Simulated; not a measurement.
**KThCuS3 (Cmcm): from the cell to its phonons**

Task: relax KThCuS3 (Cmcm), then find its harmonic phonons.

Calculated with an electronic-structure code; DFT PBEsol, scalar-relativistic, plane waves, PAW.

### 1. Starting point

Symmetry: Cmcm, No. 63, orthorhombic system. Conventional cell: a = 4.076 Å, b = 13.864 Å, c = 10.541 Å, α = 90.00°, β = 90.00°, γ = 90.00°. K has 8 S at 3.20 to 3.70 Å and 2 Cu at 3.71 Å nearest. Nearest to Th lie 6 S at 2.78 to 2.79 Å. Nearest to Cu lie 4 S at 2.33 to 2.46 Å. Nearest to S lie 2 Cu at 2.46 Å and 2 Th at 2.79 Å and 2 K at 3.20 Å. Nearest to S lie 1 Cu at 2.33 Å and 2 Th at 2.78 Å and 3 K at 3.34 to 3.70 Å. Farther neighbours and most contacts between anions are not listed.

### 2. Bringing the structure to rest

The volume is held at the value of the starting cell, while the atoms and the shape relax as far as symmetry allows.

File input.yaml:

```yaml
crystal:
  lattice:
    - [2.03815, -6.932, 0.0]
    - [2.03815, 6.932, 0.0]
    - [0.0, 0.0, 10.541]
  atoms:
    - { symbol: K, position: [0.2568, 0.7432, 0.75] }
    - { symbol: K, position: [0.7432, 0.2568, 0.25] }
    - { symbol: Th, position: [0.0, 0.0, 0.5] }
    - { symbol: Th, position: [0.0, 0.0, 0.0] }
    - { symbol: Cu, position: [0.46664, 0.53336, 0.25] }
    - { symbol: Cu, position: [0.53336, 0.46664, 0.75] }
    - { symbol: S, position: [0.0655, 0.9345, 0.25] }
    - { symbol: S, position: [0.9345, 0.0655, 0.75] }
    - { symbol: S, position: [0.37281, 0.62719, 0.4339] }
    - { symbol: S, position: [0.62719, 0.37281, 0.9339] }
    - { symbol: S, position: [0.62719, 0.37281, 0.5661] }
    - { symbol: S, position: [0.37281, 0.62719, 0.0661] }
kpoints:
  mp_grid: { grid: [6, 6, 4] }
hamiltonian:
  xc: pbesol
scf:
  occupations: { method: gaussian, width: 0.02 }
output:
  forces: true
  stress: true
  eigenvalues: true
relax:
  adjacent_minimum: "off"
  f_tol: 0.005
  max_steps: 80
  cell: { stress_tol: 0.05, fix: [volume] }
```

On the command line:

```console
dft run input.yaml --threads 16 --pin off --max-ram 61440MiB --backend cuda --events-out ev --progress --plain --runs-dir out
```

Numbers of over 12 decimals in the logs are rounded to 6 here.

The log of the run:

```text
Engine: dft, aarch64-unknown-linux-gnu
Pseudopotentials: kind: paw
Pseudopotential: K, paw, valence charge 9, recommended cutoff 420 eV (normal), K.paw
Pseudopotential: Th, paw, valence charge 12, recommended cutoff 420 eV (normal), Th.paw
Pseudopotential: Cu, paw, valence charge 19, recommended cutoff 420 eV (normal), Cu.paw
Pseudopotential: S, paw, valence charge 6, recommended cutoff 420 eV (normal), S.paw
Functional definition: PBEsol
  exchange = pbesol_x
  correlation = pbesol_c
concurrent solve slots: 13 of 16 are kept, ahead of what memory takes: no pass of the eigensolver takes more rounds on 13
[...]
Crystal: 12 atoms, lattice volume = 297.856 Å³
Basis set: ecut = 420 eV, 5803 PW (Γ), exchange–correlation on 100×100×144 points (8 copies of the dense FFT grid, shifted against one another)
Bands: 70, of which v1, the nominal top of the filled ones, is band 58 counted from 1 (57 counted from 0)
Symmetry: 8 space group operations
Space group: Cmcm (ITA 63), of the structure as read, at distance tolerance 6.7e-5 Å
k-points: 39 of 144
Non-local potential: K, projectors of the file, l = 0: 3, l = 1: 2, l = 2: 2
Non-local potential: Th, projectors of the file, l = 0: 3, l = 1: 2, l = 2: 2, l = 3: 3
Non-local potential: Cu, projectors of the file, l = 0: 3, l = 1: 2, l = 2: 3, l = 3: 1
Non-local potential: S, projectors of the file, l = 0: 2, l = 1: 2, l = 2: 2
PAW form: soft (Blöchl's): semilocal exchange-correlation on the pseudo side does not see the compensation charge
PAW frozen core: K, regenerated for the run's functional, and the local potential with it (the file was generated under x = pbe(κ = 0.804, μ = 0.219515), c = pbe(β = 0.066725))
PAW frozen core: Th, regenerated for the run's functional, and the local potential with it (the file was generated under x = pbe(κ = 0.804, μ = 0.219515), c = pbe(β = 0.066725))
PAW frozen core: Cu, regenerated for the run's functional, and the local potential with it (the file was generated under x = pbe(κ = 0.804, μ = 0.219515), c = pbe(β = 0.066725))
PAW frozen core: S, regenerated for the run's functional, and the local potential with it (the file was generated under x = pbe(κ = 0.804, μ = 0.219515), c = pbe(β = 0.066725))
PAW one-centre angular grid: K, 110 points (default); XC on 64 Gauss nodes
PAW one-centre angular grid: Th, 590 points (default); XC on 64 Gauss nodes
PAW one-centre angular grid: Cu, 590 points (default); XC on 64 Gauss nodes
[...]
Initial density: superposition of atomic densities (neutral atoms: chi_scale 0, normalization atom), corrected by the library's trained network
Initial wavefunctions: pseudopotential atomic-orbital guess
[...]
Functional: x = pbesol(κ = 0.804, μ = 0.123457), c = pbesol(β = 0.046)
SCF iter   1: F=—  HF=-47649.006660 eV  |F-HF|=—  |Δ(HF+E_count)|=         —  Δρ=7.77e-3  dr2=1.72e-1  ethr=1.77e-3  ⟨swp⟩=7.2  Hψ=10558  notcnv=0  defer=1
preconditioner: auto → Resta (q_TF=auto, 2.331 Å⁻¹)  ε∞=5.7  [insulator: Δε(μ)=1.878 eV  Ē_g=9.555 eV  σ=0.020 eV  W_gap=1.00  n_scr=62 (ndim 8)  ℏωp=20.6 eV  f_vac=0.051  D(μ)=0.00/eV (n_scr^D=0)  ε∞_Penn≈5.7]
SCF iter   2: F=—  HF=-47649.000976 eV  |F-HF|=—  |Δ(HF+E_count)|=   5.68e-3  Δρ=7.85e-3  dr2=1.35e-1  ethr=1.48e-4  ⟨swp⟩=3.3  Hψ=7313  notcnv=0  defer=245
[...]
SCF iter   9: F=-47648.973909 eV  HF=-47648.973909 eV  |F-HF|=1.63e-8  |Δ(HF+E_count)|=   1.78e-8  Δρ=3.53e-6  dr2=3.19e-8  ethr=8.62e-11  ⟨swp⟩=9.7  Hψ=12685  notcnv=0
SCF 1 converged in 9 iterations: F = -47648.973909 eV  dr2 = 3.19e-8
  greatest PAW one-centre occupation: 1.000 electrons in one spin orbital (limit 2), on the Cu atom at site 5 (counted from 0), in its partial waves of l = 0
relax step   1: F+E_penalty+E_count = -47648.97390938 eV  Δ(F+E_penalty+E_count) = +0.000e0 eV  max|allowed force component| = 3.569e-1 eV/Å  Δτ_max = 0.0000 Å  P = -2.046 GPa  Ω = 297.856 Å³  fix = [volume]  reactions: volume -2.046 GPa  (9 SCF iters, dr2 threshold 1.00e-7 eV, accepted)
concurrent solve slots: 13 of 16 are kept, ahead of what memory takes: no pass of the eigensolver takes more rounds on 13
[...]
SCF 2 converged in 8 iterations: F = -47648.994407 eV  dr2 = 1.84e-7
[...]
SCF 3 converged in 8 iterations: F = -47649.039722 eV  dr2 = 3.23e-8
[...]
SCF 4 converged in 6 iterations: F = -47649.044001 eV  dr2 = 1.20e-7
[...]
SCF 5 converged in 7 iterations: F = -47649.045754 eV  dr2 = 7.03e-8
[...]
SCF 6 converged in 7 iterations: F = -47649.045953 eV  dr2 = 9.79e-9
[...]
SCF 7 converged in 7 iterations: F = -47649.045939 eV  dr2 = 3.21e-11
[...]
SCF converged after 7 iterations
[...]
atom   6  Cu     0.00000000    -0.00214620     0.00000000
  atom   7  S      0.00000000    -0.00111119    -0.00000000
  atom   8  S     -0.00000000     0.00111119     0.00000000
  atom   9  S     -0.00000000     0.00156169    -0.00044938
  atom  10  S      0.00000000    -0.00156169    -0.00044938
  atom  11  S      0.00000000    -0.00156169     0.00044938
  atom  12  S     -0.00000000     0.00156169     0.00044938
  max |Σ_I F_I| component: 1.73e-18 eV/Å
--- Stress (GPa, compression-positive) ---
       -0.624813       0.000000      -0.000000
        0.000000      -0.622641       0.000000
       -0.000000       0.000000      -0.616400
  P = ⅓ Tr σ = -0.6213 GPa (-6.213 kbar)
--- Band table (eV; the first three rows and the last of 39) ---
  k-point 0: bands = [... 54 lower, 6.6181, 6.7723, 6.8243, 6.9689, 9.1540, 9.4629, 9.5418, 9.8560, ... 1 higher]
  k-point 1: bands = [... 54 lower, 6.6981, 6.8298, 6.8351, 6.9309, 9.2137, 9.4617, 9.5875, 10.0100, ... 1 higher]
  k-point 2: bands = [... 54 lower, 6.8296, 6.8296, 6.8553, 6.8553, 9.3386, 9.3386, 9.8435, 9.8435, ... 1 higher]
  k-point 38: bands = [... 54 lower, 6.8094, 6.8094, 6.8211, 6.8211, 9.0788, 9.0788, 9.6674, 9.6674, ... 1 higher]
--- Relaxed structure (6 steps of the walk, 6 accepted, 1 SCFs on fresh bases) ---
  F+E_penalty+E_count = -47649.04593936 eV   max|allowed force component| = 2.146e-3 eV/Å   (the final SCF, on the basis selected at the relaxed cell)
  cell:  # Å, volume = 297.8561 Å³
    - [2.022407, -7.021585, 0.0]
    - [2.022407, 7.021585, 0.0]
    - [0.0, 0.0, 10.487517]
  atoms:
    - { symbol: K, position: [0.254660, 0.745340, 0.750000] }
    - { symbol: K, position: [0.745340, 0.254660, 0.250000] }
    - { symbol: Th, position: [0, 0, 0.500000] }
    - { symbol: Th, position: [0, 0, 0] }
    - { symbol: Cu, position: [0.472289, 0.527711, 0.250000] }
    - { symbol: Cu, position: [0.527711, 0.472289, 0.750000] }
    - { symbol: S, position: [0.065166, 0.934834, 0.250000] }
    - { symbol: S, position: [0.934834, 0.065166, 0.750000] }
    - { symbol: S, position: [0.376981, 0.623019, 0.428098] }
    - { symbol: S, position: [0.623019, 0.376981, 0.928098] }
    - { symbol: S, position: [0.623019, 0.376981, 0.571902] }
    - { symbol: S, position: [0.376981, 0.623019, 0.071902] }
```

The job ended after 7.7 s (1 × NVIDIA GB200 with 16 threads of Arm Neoverse V2, shared host; peak memory 1.2 GiB; 41 s of CPU time).

Step by step:

| step | energy less that of the first step (eV) | largest force component (eV/Å) | pressure (GPa) | volume (Å³) |
| --- | --- | --- | --- | --- |
| 1 | 0.0000 | 0.3569 | -2.05 | 297.86 |
| 2 | -0.0205 | 0.3116 | -0.05 | 297.86 |
| 3 | -0.0658 | 0.0620 | -0.61 | 297.86 |
| 4 | -0.0701 | 0.0392 | -0.67 | 297.86 |
| 5 | -0.0718 | 0.0106 | -0.66 | 297.86 |
| 6 | -0.0720 | 0.0021 | -0.62 | 297.86 |
| 7 | -0.0720 | 0.0021 | -0.62 | 297.86 |

The log counts 1 steps on a newly chosen plane-wave basis, not all of them marked here; energy and pressure can jump at such steps.

The run keeps the 8 symmetry operations that it works with, so distortions that break them were not tested.

| conventional cell, symmetrised | before | after | change |
| --- | --- | --- | --- |
| a (Å) | 4.076 | 4.045 | -0.8 % |
| b (Å) | 13.864 | 14.043 | +1.3 % |
| c (Å) | 10.541 | 10.488 | -0.5 % |
| volume (Å³/atom) | 24.82 | 24.82 | +0.0 % |

The atoms that moved most (Å, as changes of fractional coordinates times the final cell):

| atom | dx | dy | dz | length |
| --- | --- | --- | --- | --- |
| S10 | 0.000 | 0.059 | -0.061 | 0.084 |
| S12 | 0.000 | -0.059 | 0.061 | 0.084 |
| S11 | 0.000 | 0.059 | 0.061 | 0.084 |
| S9 | 0.000 | -0.059 | -0.061 | 0.084 |
| Cu6 | 0.000 | 0.079 | 0.000 | 0.079 |
| Cu5 | 0.000 | -0.079 | 0.000 | 0.079 |
| K1 | 0.000 | 0.030 | 0.000 | 0.030 |
| K2 | 0.000 | -0.030 | 0.000 | 0.030 |

Numbers from this step:

```
pressure           : -0.6213 GPa
gap on the k-mesh  : 1.925 eV
volume per atom    : 24.82 Å³
direct gap on mesh : 1.953 eV
```

In this step the volume went from 24.82 to 24.82 Å³/atom.

### 3. Relaxing to small forces for the phonons

At the same fixed volume the relaxation is repeated with tight tolerances, on the k mesh and occupations of the phonon run that follows.

File input.yaml:

```yaml
crystal:
  lattice:
    - [2.0224074897, -7.0215851181, 0.0]
    - [2.0224074897, 7.0215851181, 0.0]
    - [0.0, 0.0, 10.4875170717]
  atoms:
    - { symbol: K, position: [0.2546603436, 0.7453396564, 0.75] }
    - { symbol: K, position: [0.7453396564, 0.2546603436, 0.25] }
    - { symbol: Th, position: [0.0, 0.0, 0.5] }
    - { symbol: Th, position: [0.0, 0.0, 0.0] }
    - { symbol: Cu, position: [0.4722886997, 0.5277113003, 0.25] }
    - { symbol: Cu, position: [0.5277113003, 0.4722886997, 0.75] }
    - { symbol: S, position: [0.065165557, 0.934834443, 0.25] }
    - { symbol: S, position: [0.934834443, 0.065165557, 0.75] }
    - { symbol: S, position: [0.3769813789, 0.6230186211, 0.4280983705] }
    - { symbol: S, position: [0.6230186211, 0.3769813789, 0.9280983705] }
    - { symbol: S, position: [0.6230186211, 0.3769813789, 0.5719016295] }
    - { symbol: S, position: [0.3769813789, 0.6230186211, 0.0719016295] }
kpoints:
  mp_grid: { grid: [8, 8, 4] }
hamiltonian:
  xc: pbesol
scf:
  occupations: { method: fixed }
output:
  forces: true
  stress: true
  eigenvalues: true
relax:
  adjacent_minimum: "off"
  f_tol: 0.001
  max_steps: 60
  cell: { stress_tol: 0.01, fix: [volume] }
```

The log of the run:

```text
[...]
Crystal: 12 atoms, lattice volume = 297.856 Å³
Basis set: ecut = 420 eV, 5831 PW (Γ), exchange–correlation on 100×100×144 points (8 copies of the dense FFT grid, shifted against one another)
Bands: 70, of which v1, the nominal top of the filled ones, is band 58 counted from 1 (57 counted from 0)
Symmetry: 8 space group operations
[...]
k-points: 63 of 256
[...]
- { symbol: Th, position: [0, 0, 0.5] }
    - { symbol: Th, position: [0, 0, 0] }
    - { symbol: Cu, position: [0.472243, 0.527757, 0.25] }
    - { symbol: Cu, position: [0.527757, 0.472243, 0.750000] }
    - { symbol: S, position: [0.065141, 0.934859, 0.25] }
    - { symbol: S, position: [0.934859, 0.065141, 0.750000] }
    - { symbol: S, position: [0.376950, 0.623050, 0.428096] }
    - { symbol: S, position: [0.623050, 0.376950, 0.928096] }
    - { symbol: S, position: [0.623050, 0.376950, 0.571904] }
    - { symbol: S, position: [0.376950, 0.623050, 0.071904] }
[key lines of the parts left out:]
SCF converged after 9 iterations
P = ⅓ Tr σ = -0.6284 GPa (-6.284 kbar)
```

The job ended after 8.2 s (1 × NVIDIA GB200 with 16 threads; peak memory 1.3 GiB).

Little changed from the start: no atom moved by 0.005 Å and no cell edge by 0.1 %.

This step gave:

```
pressure           : -0.6284 GPa
gap on the k-mesh  : 1.924 eV
direct gap on mesh : 1.952 eV
```

The largest force component left is 0.81 meV/Å. The volume is held at 24.82 Å³/atom, so a pressure of -0.63 GPa remains at this level.

(Part 1 of 2 ends here.)

[Logs are printed without paths, hosts, clocks, repeated set-up lines and the standing remarks that a program may print on its own settings, such as how far it seeks lower states.]

[Hosts, paths, dates, database ids (printed as entryN), source tags and the programs' standing remarks are cut or masked in the printed files.]
